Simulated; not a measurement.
# SiC (P6_3mc): H_C, q = −1, part 2 of 2

One charge state (−1) of a hydrogen on a lattice site in SiC (P6_3mc), run in a cell of 108 host atoms with 1 C taken out and 1 H put in.

Plane-wave PAW DFT, r2SCAN; relaxation and single points of a defect supercell at fixed charge in a uniform background.

So far: Starting point; Geometry, r2SCAN.

**2. Geometry, r2SCAN (continued)**

Level of this step: plane-wave PAW DFT, r2SCAN; relaxation of all atoms of a defect supercell at fixed charge in a uniform background; PAW set soft_1.

Relaxation path:

```
step  energy less that of the first step (eV)  largest force component (eV/Å)
   1                                   0.0000                          2.0908
   2                                  -2.9352                          1.6880
   3                                  -4.0716                          0.9583
   4                                  -4.5373                          0.8645
   5                                  -4.8282                          0.5852
   6                                  -4.9762                          0.4075
   7                                  -4.9969                          0.4658
   8                                  -5.0302                          0.0937
   9                                  -5.0339                          0.0818
  10                                  -5.0386                          0.0602
  11                                  -5.0409                          0.0466
  12                                  -5.0416                          0.0335
  13                                  -5.0420                          0.0247
  14                                  -5.0421                          0.0230
  15                                  -5.0422                          0.0093
```

The atoms that moved most (Å, from the sites as typed, ahead of the random displacement, the mean shift of all atoms taken out):

```
 atom      dx      dy      dz  length
  H59  -0.710  -0.396   0.525   0.968
Si101   0.127  -0.157   0.144   0.248
 Si89  -0.122   0.097  -0.098   0.185
 Si51  -0.027   0.159  -0.005   0.161
 Si53  -0.003  -0.104  -0.032   0.109
  C57  -0.041   0.051   0.059   0.088
  C92   0.022  -0.015  -0.076   0.081
  C11  -0.027  -0.070  -0.013   0.076
```

The largest force component ends at 0.0093 eV/Å, within the tolerance of 0.02 eV/Å. The energy fell by 5.04 eV, counted from the randomly displaced start.

Neighbours of H59 at the end:

```
 atom  distance (Å)
 Si53         1.569
 Si51         1.618
Si101         2.407
  C23         2.466
  C45         2.473
 Si89         2.501
  C11         2.549
  C57         2.596
```

**3. Single point**

The relaxed structure is kept and the sampling changed to a 2×2×2 shifted mesh. This run also reports how far each state near the gap is spread.

The sampling is now a 2×2×2 shifted mesh.

File qm1.point/input.yaml:

```yaml
crystal:
  checkpoint: "../qm1.relax_smeared.run"
  host: checkpoint
total_charge: -1
basis:
  ecutwfc: 500
  xc_grid: 2
hamiltonian:
  xc: r2scan
  pseudopotentials: { kind: paw, paw: { folder: soft_1 } }
kpoints:
  mp_grid: { grid: [2, 2, 2], shift: [0.5, 0.5, 0.5] }
scf:
  occupations: { method: fermi_dirac, width: 0.01 }
  max_iter: 100
output:
  forces: true
  eigenvalues: true
  charged_corrections:
    epsilon: [7.09, 7.09, 7.35]
    static_epsilon: [10.43, 10.43, 10.95]
    defect_position: [0.555556, 0.444444, 0.541528]
  eigenstates: { localisation: true }
  populations: true
  band_densities: [{ bands: [v1, v1] }, { bands: [c1, c1] }]
  write_density: true
  write_potential: true
  volumetric_format: npy
checkpoint:
  read: "../qm1.relax_smeared.run"
  write: "../qm1.point.run"
  compress: false
  write_wavefunctions: false
  write_every: 100000
```

Command:

```
$ dft run input.yaml --threads 4 --pin off --max-ram 15073MiB --backend cpu --events-out ev --progress --plain --runs-dir out
```

Numbers of over 12 decimals in the logs are rounded to 6 here.

Output:

```text
[...]
crystal.checkpoint: the structure is that of <dir>, a `relax` run, at its step 15: its result, under r2scan at a charge of -1 e; 108 atoms read, 0 with a starting moment; crystal.structure_sha256 for this input is
[...]
Crystal: 108 atoms, lattice volume = 1116.095 Å³
Basis set: ecut = 500 eV, 28399 PW (Γ), exchange–correlation on 144×144×240 points (8 copies of the dense FFT grid, shifted against one another)
Bands: 323, of which v1, the nominal top of the filled ones, is band 215 counted from 1 (214 counted from 0)
Symmetry: 1 space group operations
[...]
k-points: 4 of 8 (time reversal used)
[...]
SCF iter   7: F=-47879.808767 eV  HF=-47879.808767 eV  |F-HF|=1.89e-10  |Δ(HF+E_count)|=   1.28e-8  Δρ=6.92e-7  dr2=5.89e-9  dr2_τ=4.49e-10  ethr=2.33e-11  ⟨swp⟩=14.5  Hψ=9010  notcnv=0
SCF 1 converged in 7 iterations: F = -47879.808767 eV  dr2 = 5.89e-9
[...]
SCF converged after 7 iterations
Free energy (F): -47879.808767 eV
[...]
Internal energy: -47879.808767 eV  (E = F + TS)
E sigma→0 (E₀):  -47879.808767 eV
Fermi energy:    11.478234 eV
[...]
--- Forces (eV/Å), atoms counted from 1 ---
  atom   1  Si     0.04109713    -0.02301322     0.04497184
  atom   2  Si    -0.03391536     0.03536127     0.01722267
  [... 42 atoms left out ...]
  atom  45  C     -0.00547341     0.02140502    -0.01354475
  [... 1 atom left out ...]
  atom  47  C     -0.06072557     0.03290382    -0.01264876
  [... 3 atoms left out ...]
  atom  51  Si     0.07319964    -0.07109311     0.04548623
  [... 1 atom left out ...]
  atom  53  Si    -0.04823283     0.08631631     0.05988913
  [... 5 atoms left out ...]
  atom  59  H     -0.18054101    -0.03937283    -0.11419531
  [... 11 atoms left out ...]
  atom  71  C     -0.03208016    -0.01214202     0.00239130
  [... 17 atoms left out ...]
  atom  89  Si     0.14356336     0.00523120     0.05387628
  [... 5 atoms left out ...]
  atom  95  C      0.01084284     0.02987851    -0.06125449
  [... 5 atoms left out ...]
  atom 101  Si     0.05334381     0.05749027    -0.01399729
  [... 2 atoms left out ...]
  atom 104  C      0.06820927    -0.06926577    -0.02472825
  [... 4 atoms left out ...]
  max |Σ_I F_I| component: 2.55e-2 eV/Å
[...]
F Makov-Payne    = n/a  (the rows are of the electrons' constant alone; dft place-levels tells what screens the charge)
[...]
--- Band table (eV) ---
[...]
[... further k-points left out ...]
--- Löwdin populations: 108 sites ---
  site symbol       q [e]
     0     Si      2.9398
     1     Si      2.9376
  [... 42 atoms left out ...]
    44      C      4.9497
  [... 1 atom left out ...]
    46      C      4.9342
  [... 3 atoms left out ...]
    50     Si      3.2858
  [... 1 atom left out ...]
    52     Si      3.2357
  [... 5 atoms left out ...]
    58      H      1.1241
  [... 11 atoms left out ...]
    70      C      4.9372
  [... 17 atoms left out ...]
    88     Si      3.3461
  [... 5 atoms left out ...]
    94      C      4.9526
  [... 5 atoms left out ...]
   100     Si      3.3335
  [... 2 atoms left out ...]
   103      C      4.9633
  [... 4 atoms left out ...]
  spilling = 0.010371 (of n_electrons = 430.000000)
--- Band densities, each state counted as filled ---
  window                                       electrons  max residual (eV)  cut levels
  bands: [v1, v1]                               2.000000             3.4e-9           0
  bands: [c1, c1]                               2.000000             3.9e-4           0
```

The job ended after 3.1 min (4 threads of Arm Neoverse V2, shared host; peak memory 8 GiB).

Under r2SCAN at a 2×2×2 shifted mesh the largest force component on this structure is 0.18 eV/Å, so it isn't at rest in these settings.

States next to the filling edge at the first k-point, on the run's own zero (eigenstates.tsv). The participation number counts the atoms that a state is spread over, of 108; bands count from 0.

```
spin  band  energy (eV)  occupation  participation  largest share on  share
both   209        8.768        2.00           76.7               C55   0.03
both   210        8.800        2.00           78.1               C24   0.02
both   211        8.883        2.00           72.0              C105   0.03
both   212        8.978        2.00           78.6               C35   0.02
both   213        9.701        2.00           15.2             Si101   0.15
both   214       10.811        2.00           15.8              Si51   0.13
both   215       11.913        0.00           31.5              Si89   0.09
both   216       12.190        0.00           81.2              Si28   0.02
both   217       12.271        0.00           85.0             Si100   0.02
both   218       12.477        0.00           78.5              Si89   0.04
both   219       12.617        0.00           66.4             Si101   0.05
```

Under r2SCAN at the first k-point of a 2×2×2 shifted mesh, the highest filled state is spread over 16 of 108 atoms, and the lowest empty one, 1.10 eV above it, is spread over 32 of 108 atoms.

Löwdin populations of the atoms near the centre, and their excess over far atoms of the same element, which can also hold differences between inequivalent host sites (the log counts sites from 0):

```
 atom  distance from the centre (Å)  electrons  excess
  H59                          0.97      1.124       -
Si101                          1.70      3.333   0.384
 Si89                          1.78      3.346   0.396
 Si51                          1.89      3.286   0.336
 Si53                          1.95      3.236   0.286
  C71                          3.02      4.937  -0.044
  C45                          3.02      4.950  -0.032
  C47                          3.03      4.934  -0.048
```

Smooth density of the highest filled band in the ac plane at fractional y = 0.444, through the centre, with atoms of Si and C and H within 0.45 Å of it.

Ten steps, logarithmic in the rise over the least value, from '_' (0.00 Å⁻³) to '@' (0.10 Å⁻³), each cell a mean:
```
____________________________________________________
____________________________________________________
____________________________________________________
____________________________________________________
____________....::::____..::::::..____..::::....____
__________....::::..__..--========::....::--::..____
__________......__..--==++++++++++++==::__......____
______________..::--------==++====--==--::..________
____________..____....==##%%@@@@%%**::......________
__________::--::..__..==##@@@@@@%%**==::..........__
__..::------++==..::==++====++++++==--....::------::
..::--====--::::..==##%%####********++--::----==--::
__..::::..________--**############**++--..........__
______________........--==++++++==--::....__________
________________..::----::..__....::::::::__________
______....____........----::....::::..__....________
____........__::::..____....__________......____....
______..::::::..____________________________..::::..
________..--==::..________________________..::--..__
______....::..____________....________________......
............____________________________________....
____________________________________________________
____________________________________________________
____________________________________________________
```
Columns run along a (9.2 Å), rows up along c (15.1 Å). Atoms in or near the plane, at fractional coordinates: Si at (0.22, 0.33), Si at (0.22, 0.67), C at (0.22, 0.21), C at (0.22, 0.54), Si at (0.55, 0.33), Si at (0.56, 0.67), C at (0.56, 0.21), H at (0.45, 0.58), Si at (0.89, 0.33), Si at (0.89, 0.67), C at (0.89, 0.21), C at (0.89, 0.54).

Smooth density of the lowest empty band in the ac plane at fractional y = 0.444, through the centre, with atoms of Si and C and H within 0.45 Å of it.

Values in units of 1e-2 Å⁻³, 13 rows by 16 columns, each cell a mean:
```
0.1 0.1 0.2 0.2 0.2 0.1 0.1 0.2 0.2 0.2 0.2 0.1 0.1 0.2 0.2 0.2
0.0 0.0 0.0 0.0 0.0 0.0 0.0 0.0 0.0 0.0 0.0 0.0 0.0 0.0 0.0 0.0
0.0 0.0 0.1 0.2 0.2 0.1 0.0 0.0 0.0 0.1 0.1 0.0 0.1 0.1 0.1 0.1
0.0 0.0 0.1 0.2 0.2 0.1 0.1 0.1 0.1 0.2 0.2 0.1 0.1 0.2 0.2 0.1
0.2 0.2 0.1 0.0 0.1 0.2 0.2 0.4 0.7 1.4 1.3 0.5 0.1 0.1 0.1 0.2
0.5 0.5 0.7 0.5 0.3 0.2 0.6 0.6 0.4 1.2 2.2 1.7 0.3 0.8 0.6 0.5
0.8 0.6 0.3 0.3 0.2 0.5 2.4 2.7 1.0 0.3 1.6 1.9 0.4 0.7 0.7 0.6
0.1 0.1 0.1 0.1 0.1 0.1 0.3 0.4 0.3 0.1 0.2 0.3 0.1 0.1 0.1 0.1
0.1 0.1 0.1 0.1 0.1 0.1 0.1 0.2 0.2 0.1 0.1 0.1 0.1 0.1 0.1 0.1
0.1 0.1 0.2 0.2 0.1 0.1 0.1 0.2 0.2 0.1 0.1 0.1 0.1 0.2 0.2 0.1
0.2 0.1 0.1 0.2 0.3 0.2 0.1 0.1 0.3 0.3 0.2 0.2 0.1 0.1 0.3 0.3
0.2 0.2 0.1 0.0 0.1 0.2 0.2 0.1 0.0 0.1 0.2 0.2 0.1 0.0 0.0 0.1
0.1 0.1 0.2 0.1 0.2 0.1 0.1 0.2 0.2 0.2 0.1 0.1 0.1 0.2 0.2 0.2
```
Columns run along a (9.2 Å), rows up along c (15.1 Å). Atoms in or near the plane, at fractional coordinates: Si at (0.22, 0.33), Si at (0.22, 0.67), C at (0.22, 0.21), C at (0.22, 0.54), Si at (0.55, 0.33), Si at (0.56, 0.67), C at (0.56, 0.21), H at (0.45, 0.58), Si at (0.89, 0.33), Si at (0.89, 0.67), C at (0.89, 0.21), C at (0.89, 0.54).

Electrostatic potential energy in the ac plane at fractional y = 0.444, through the centre, with atoms of Si and C and H within 0.45 Å of it. With pseudopotentials it is smooth inside the atoms' cores, unlike the true potential.

Ten even steps from '_' (-27 eV) to '@' (13 eV), each cell a mean:
```
%%####%%@@@@@@@@%%######%%@@@@@@@@%%####%%@@@@@@@@%%
@@@@@@@@@@@@@@@@@@@@@@@@@@@@@@@@@@@@@@@@@@@@@@@@@@@@
%%%%%%@@@@@@@@@@@@%%%%%%@@@@@@@@@@@@%%%%@@@@@@@@@@@@
##**##%%@@@@@@@@%%##**##%%@@@@@@@@%%##**%%@@@@@@@@%%
%%####%%@@@@@@@@%%%%##%%%%@@@@@@@@%%####%%@@@@@@@@@@
@@@@@@@@@@@@@@@@@@@@@@@@@@@@@@@@@@@@@@@@@@@@@@@@@@@@
@@@@@@%%##++++**%%@@@@@@%%**==++%%@@@@@@@@##++==**%%
%%@@%%**..----..++%%@@%%==..--..--##@@@@##::::==..==
%%@@@@##::::::::**@@@@%%++..::..==%%@@@@%%--..::..++
@@@@@@@@%%++++##@@@@@@@@########%%@@@@@@@@%%**++##%%
@@@@@@%%==____--%%@@@@@@%%@@@@@@@@@@@@@@@@++____::##
##**##%%++....++%%%%##%%@@@@@@@@@@##++**%%**::..--##
######%%@@@@@@@@@@%%%%%%@@@@@@@@%%##++**%%@@@@@@@@%%
@@@@@@@@@@@@@@@@@@@@@@@@@@@@@@@@@@@@%%@@@@@@@@@@@@@@
@@@@@@%%##====**%%@@@@@@%%**==++##@@@@@@@@##++==**%%
%%@@%%**..----..**%%@@%%==..==::::##%%@@%%::..==..--
%%@@@@##::::::::**@@@@%%++..::..--##@@@@%%--..::..==
@@@@@@@@%%****##@@@@@@@@%%##++**%%@@@@@@@@%%**++##%%
@@%%@@%%==____--%%@@%%@@##::____++%%@@%%@@**..__..##
##**##%%++....==%%##**####--..::**##****##**::..--##
%%####%%@@@@@@@@%%######%%@@@@@@@@%%####%%@@@@@@@@@@
@@@@@@@@@@@@@@@@@@@@@@@@@@@@@@@@@@@@@@@@@@@@@@@@@@@@
%%%%%%@@@@@@@@@@@@%%%%%%@@@@@@@@@@@@%%%%@@@@@@@@@@@@
##**##%%@@@@@@@@%%##**##%%@@@@@@@@%%****##@@@@@@@@%%
```
Columns run along a (9.2 Å; values clipped at the 3rd and 97th percentile), rows up along c (15.1 Å). Atoms in or near the plane, at fractional coordinates: Si at (0.22, 0.33), Si at (0.22, 0.67), C at (0.22, 0.21), C at (0.22, 0.54), Si at (0.55, 0.33), Si at (0.56, 0.67), C at (0.56, 0.21), H at (0.45, 0.58), Si at (0.89, 0.33), Si at (0.89, 0.67), C at (0.89, 0.21), C at (0.89, 0.54).

From the caveats of place-levels on the r2SCAN run of this state at a 2×2×2 shifted mesh, each cut to its opening words:

- charge −1: its sublattices stand up to 0.0283 Å off the host's, which by the two runs' forces adds about -0.01 eV to its energy against the host's, and moves the band [...]

**4. Outcome**

```yaml
charge: −1
total_moment: none, the run has no spin polarisation
energy_gained_in_the_first_finished_relaxation_of_this_state_as_set_up: 5.04 eV, from the randomly displaced start
largest_displacement_from_the_ideal_sites: 0.97 Å
neighbours_of_h59: Si 1.57, Si 1.62, Si 2.41, C 2.47, C 2.47, Si 2.50, C 2.55 Å
correction_by_place_levels_image_charge_and_alignment_r2scan: 0.23 eV
move_of_h59_off_its_site: 0.97 Å
highest_filled_state_at_the_first_k_point: spread over 16 of 108 atoms
lowest_empty_state_at_the_first_k_point: 1.10 eV above it, spread over 32 of 108 atoms
```

At charge −1 the cell relaxes by 5.04 eV from its start (a figure that depends in part on that start) in its first finished relaxation; after the last one (r2SCAN) atoms stand up to 0.97 Å from the ideal sites; at the first k-point the highest filled state is spread over 16 of 108 atoms and the lowest empty one lies 1.10 eV above it. place-levels (r2SCAN) holds charge −1 at 0 μB (lowest) and 2 μB (0.13 eV over the lowest), and puts (0/−1) at 2.22 eV above the valence top, with a gap of 2.37 eV. The energy fell by 5.042 eV from the randomly displaced start; against the sites as typed, H59 ends farthest off, by 0.97 Å, once the mean shift is taken out. H59 ends 0.97 Å from where it was put, so the defect's name tells the start alone. Against a neutral run at the same places, place-levels reads the difference in charge as narrow (1.29 Å where it is widest against the cell, wide from 1.39 Å); the carrier so read can be that of either run. Fixed occupations did not converge here, and a width of 0.01 eV did. What this leaves open: r2SCAN makes the gap too small and tends to spread out bound carriers; force components of up to 0.18 eV/Å remain in a run at the final settings.

[Logs are printed without paths, hosts, clocks, repeated set-up lines and the standing remarks that a program may print on its own settings, such as how far it seeks lower states.]

[Hosts, paths, dates, database ids (printed as entryN), source tags and the programs' standing remarks are cut or masked in the printed files.]

[A defect's name tells the site on which it was built; relaxed atoms can leave that site.]

[For some hosts the program warned that the k-mesh of the response run may be too coarse for force constants and the static dielectric constant; such warnings are not shown here.]
